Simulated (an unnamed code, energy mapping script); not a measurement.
# Spin model of NiI2 from collinear orders, part 2 of 2

Wanted: the magnetic order of NiI2, its couplings and an estimate of its ordering temperature, by PBE+U (6 eV).

PBE with U = 6 eV on Ni d, ortho-atomic projectors; plane waves, U on orthogonalised atomic orbitals unless named otherwise, collinear spin, no spin–orbit coupling.

So far. Step 4 (Order 1: parallel, cell A of 6 atoms): The run ends ferromagnetic.

The database entry behind the starting cell differs from later determinations by our own check (an axis about 0.9 % short against later determinations), so it need not match the best structure at ambient conditions.

## 5. Order 2: compensated +−, cell A of 6 atoms

This order reverses 4 of the 6 neighbours at 3.89 Å, counted for an average magnetic atom.

Contents of input.yaml:

```yaml
crystal:
  lattice:
    - [-1.946, 3.370570872, 0.0]
    - [-5.838, -3.370570872, 0.0]
    - [1.946, 1.123523624, 6.544666667]
  atoms:
    - { symbol: Ni, position: [0.5, 0.5, 0.0], spin: 2.0 }
    - { symbol: Ni, position: [0.0, 0.0, 0.0], spin: -2.0 }
    - { symbol: I, position: [0.5, 0.75, 0.75] }
    - { symbol: I, position: [0.0, 0.25, 0.75] }
    - { symbol: I, position: [0.5, 0.25, 0.25] }
    - { symbol: I, position: [0.0, 0.75, 0.25] }
magnetization:
  spin_polarized: true
kpoints:
  mp_grid: { grid: [5, 3, 3] }
hamiltonian:
  xc: pbe
  hubbard:
    sites:
      - { species: Ni, l: d, u_eff: 6.0 }
      - { site: 0, l: d, u_eff: 6.0, starting_ns: [{ spin: up, occupation_matrix: ni1_major }, { spin: down, occupation_matrix: ni1_minor }] }
      - { site: 1, l: d, u_eff: 6.0, starting_ns: [{ spin: up, occupation_matrix: ni1_minor }, { spin: down, occupation_matrix: ni1_major }] }
    projectors: ortho-atomic
    occupation_matrices:
      ni1_major:
        matrix:
          - [0.997, 0.0, 0.0, 0.0, 0.0]
          - [0.0, 0.998, 0.0, 0.0, 0.0]
          - [0.0, 0.0, 0.998, 0.0, 0.0]
          - [0.0, 0.0, 0.0, 0.997, 0.0]
          - [0.0, 0.0, 0.0, 0.0, 0.997]
      ni1_minor:
        matrix:
          - [0.995, 0.0, 0.0, 0.0, 0.0]
          - [0.0, 0.493, 0.0, 0.0, 0.34]
          - [0.0, 0.0, 0.493, 0.34, 0.0]
          - [0.0, 0.0, 0.34, 0.764, 0.0]
          - [0.0, 0.34, 0.0, 0.0, 0.764]
scf:
  occupations: { method: fermi_dirac, width: 0.05 }
output:
  eigenvalues: true
  write_density: true
  write_potential: true
  elf: true
  volumetric_format: npy
```

Started as:

```bash
> dft run input.yaml --threads 4 --pin off --max-ram 8192MiB --backend cpu --events-out ev --progress --plain --runs-dir out
```

Numbers of over 12 decimals in the logs are rounded to 6 here.

The log of the run:

```text
[...]
Crystal: 6 atoms, lattice volume = 171.709 Å³
Basis set: ecut = 420 eV, 3375 PW (Γ)
Bands: 65, of which v1, the nominal top of the filled ones, is band 52 counted from 1 (51 counted from 0)
Symmetry: 4 space group operations
[...]
k-points: 15 of 45
[...]
Starting moments: Σ|m| = 4 μB on 2 of 6 sites
Starting magnetic order: antiferromagnet; a translation exchanges its spin sublattices: spin-degenerate at every k-point
[...]
the translation (0.5, 0.5, 0) carries every atom to within crystal.symmetry.tolerance of an atom of its element with the starting moment reversed, but both spin channels are solved: the dense FFT box has an odd point count along it
SCF iter   1: F=—  HF=-41738.965388 eV  |F-HF|=—  |Δ(HF+E_count)|=         —  Δρ=1.42e-1 (↑1.42e-1 ↓1.42e-1)  dr2=9.37e1  dr2_m=1.26e1  M=0.000 μB ∫|m|=0.610 μB  β_m=0.30  ethr=3.10e-3  ⟨swp⟩=7.2  Hψ=7807  notcnv=0  defer=42
[...]
SCF iter  16: F=-41728.543947 eV  HF=-41728.543947 eV  |F-HF|=2.49e-8  |Δ(HF+E_count)|=   4.27e-7  Δρ=4.03e-6 (↑4.03e-6 ↓3.18e-6)  dr2=2.85e-8  dr2_m=8.89e-9  M=-0.000 μB ∫|m|=3.710 μB  ethr=9.62e-11  ⟨swp⟩=12.3  Hψ=9798  notcnv=0
SCF 1 converged in 16 iterations: F = -41728.543947 eV  dr2 = 2.85e-8
[...]
SCF converged after 16 iterations
Magnetization: -0.0000 μB (52.0000 up, 52.0000 down)
Absolute magnetization: 3.7049 μB (∫|ρ↑−ρ↓|, with the PAW one-centre terms)
[...]
Per-site moments (μB) at R_I (Å): [(1.531843, 1.146591), (-1.531855, 1.146591), (-0.051827, 1.146591), (0.051831, 1.146591), (-0.051827, 1.146591), (0.051831, 1.146591)]
Free energy (F): -41728.543947 eV
[...]
Internal energy: -41728.543945 eV  (E = F + TS)
E sigma→0 (E₀):  -41728.543946 eV
Entropy (-TS):   -0.000002 eV (-0.000 meV/atom)
Fermi energy:    8.676116 eV
[...]
--- Specified on-site occupations, and those of the state reported ---
  electrons in the specified blocks: 16.9920 specified, 16.9856 found
[...]
--- Band table (eV; the first three rows and the last of 30) ---
  k-point 0 ↑: bands = [... 48 lower, 8.0154, 8.0173, 8.0236, 8.0325, 9.8040, 9.8796, 10.5732, 11.9817, ... 9 higher]
  k-point 1 ↑: bands = [... 48 lower, 7.7501, 7.8319, 7.9049, 7.9926, 9.7643, 9.7776, 11.3611, 13.0844, ... 9 higher]
  k-point 2 ↑: bands = [... 48 lower, 7.3539, 7.5687, 7.9358, 8.0838, 9.7297, 9.7491, 11.4936, 12.7450, ... 9 higher]
  k-point 14 ↓: bands = [... 48 lower, 6.6314, 6.8037, 7.6378, 7.8391, 9.6814, 9.8217, 11.0642, 11.2704, ... 9 higher]
Occupation matrices written to <dir>
```

Run time: 9.7 s. Hardware: 4 threads of Arm Neoverse V2, shared host; peak memory 0.79 GiB; 38 s of CPU time.

Spin moment in the sphere by atom:

| atom | spin moment in the sphere (μB) |
| --- | --- |
| Ni1 | 1.53 |
| Ni2 | -1.53 |
| I3 | -0.05 |
| I4 | 0.05 |
| I5 | -0.05 |
| I6 | 0.05 |

The run ends antiferromagnetic, 7.21 meV a magnetic atom above the parallel order of its cell.

Spin density in the bc plane at fractional x = 0.000, with atoms of Ni and I within 0.2 Å of it.

Ten even steps from '0' (-4.6 e/Å³) to '9' (0.0 e/Å³), each cell a mean:
```
4799999999999999996
9999999999999999999
9999999999999999999
9999999999999999999
9999999999999999999
9999999999999999999
9999999999999999999
9999999999999999999
9999999999999999999
9999999999999999999
9999999999999999999
9999999999999999999
9999999999999999999
9999999999999999999
9999999999999999999
9999999999999999999
9999999999999999999
7899999999999999997
0799999999999999994
```
Columns run along b (6.7 Å), rows up along c (6.9 Å). Atoms in or near the plane, at fractional coordinates: Ni at (0.00, 0.00), I at (0.25, 0.75), I at (0.75, 0.25).

ELF in the bc plane at fractional x = 0.000, with atoms of Ni and I within 0.2 Å of it. It is the smooth field of the valence electrons, not physical close to the nuclei.

Ten even steps from '0' (0.01) to '9' (0.76), each cell a mean:
```
6313677642101111246
3137877874100011234
1388766786100011122
3797434786100011111
5985345885000011101
6985347883000000001
7988789961000000001
5999999620000000000
1589975200000001110
0134310000001367752
1000000000026999996
3000000000169988998
4000000000489755789
3000100001787443688
2111110002886344797
1211100003887547883
3321100002787778831
5532100001478887313
8631122211234542136
```
Columns run along b (6.7 Å), rows up along c (6.9 Å). Atoms in or near the plane, at fractional coordinates: Ni at (0.00, 0.00), I at (0.25, 0.75), I at (0.75, 0.25).

## 6. The fit

Each energy difference is a sum of couplings weighted by the pairs that the order reverses. A few near shells are fitted to the differences by least squares. Energies are those extrapolated to zero occupation width, not the free energies F.

Energies from the parallel order of the same cell:

| order | atoms | energy (meV a magnetic atom) | moments (μB) | moments kept as typed | opposed neighbours at 3.89 Å |
| --- | --- | --- | --- | --- | --- |
| parallel | 6 | 0.00 | 1.53 | yes | 0 |
| compensated +− | 6 | 7.21 | 1.53 | yes | 4 |

Couplings from the energies, with E = −Σ J e·e over ordered pairs:

| pair | distance (Å) | neighbours | J (meV) |
| --- | --- | --- | --- |
| Ni–Ni | 3.89 | 6 | 0.901 |

These orders cannot tell some unfitted shells from fitted ones: the value at 3.89 Å holds J(3.89) + J(6.74); other unfitted shells add to the values wholly or in part. No temperature is drawn.

Limits of this fit: one energy difference fixes this value, which holds the part of every shell that the order reverses.

## 7. Outcome

```
lowest order tried                                              : parallel
largest fitted value (a combination of shells), Ni–Ni at 3.89 Å : 0.901 meV
```

Of the orders tried, NiI2 prefers parallel moments under PBE+U (6 eV). How the layers stack magnetically is not fixed by these couplings. Orders that were not tried, spirals among them, may lie lower. The largest fitted value is 0.90 meV, at 3.89 Å. It is a combination of shells that these orders cannot split, so neither its size nor its sign can be laid on that pair alone. The orders also reverse pairs at 6.74 and 6.92 Å, which are not fitted, so the fitted values hold their part too. No fitted order reverses the pairs at 7.78 and 7.94 Å, so their coupling is unknown and is set to zero in the model. 1 energy difference fixes 1 coupling with none to spare, so the fit tests nothing. In the fitted orders moments change by up to 0.28 % against the parallel run of the same cell, so their size stays put. With a near shell that the orders cannot separate, no temperature is given.

[Logs and program files are shortened in this print: banners, set-up blocks, solver, clock and traceback lines can be left out without a mark of their own.]

[Logs are printed without paths, hosts, clocks, repeated set-up lines and the standing remarks that a program may print on its own settings, such as how far it seeks lower states.]

[Hosts, paths, dates, database ids (printed as entryN), source tags and the programs' standing remarks are cut or masked in the printed files.]

[Where a cell is said to come from a database of computed structures, the database is the Materials Project.]
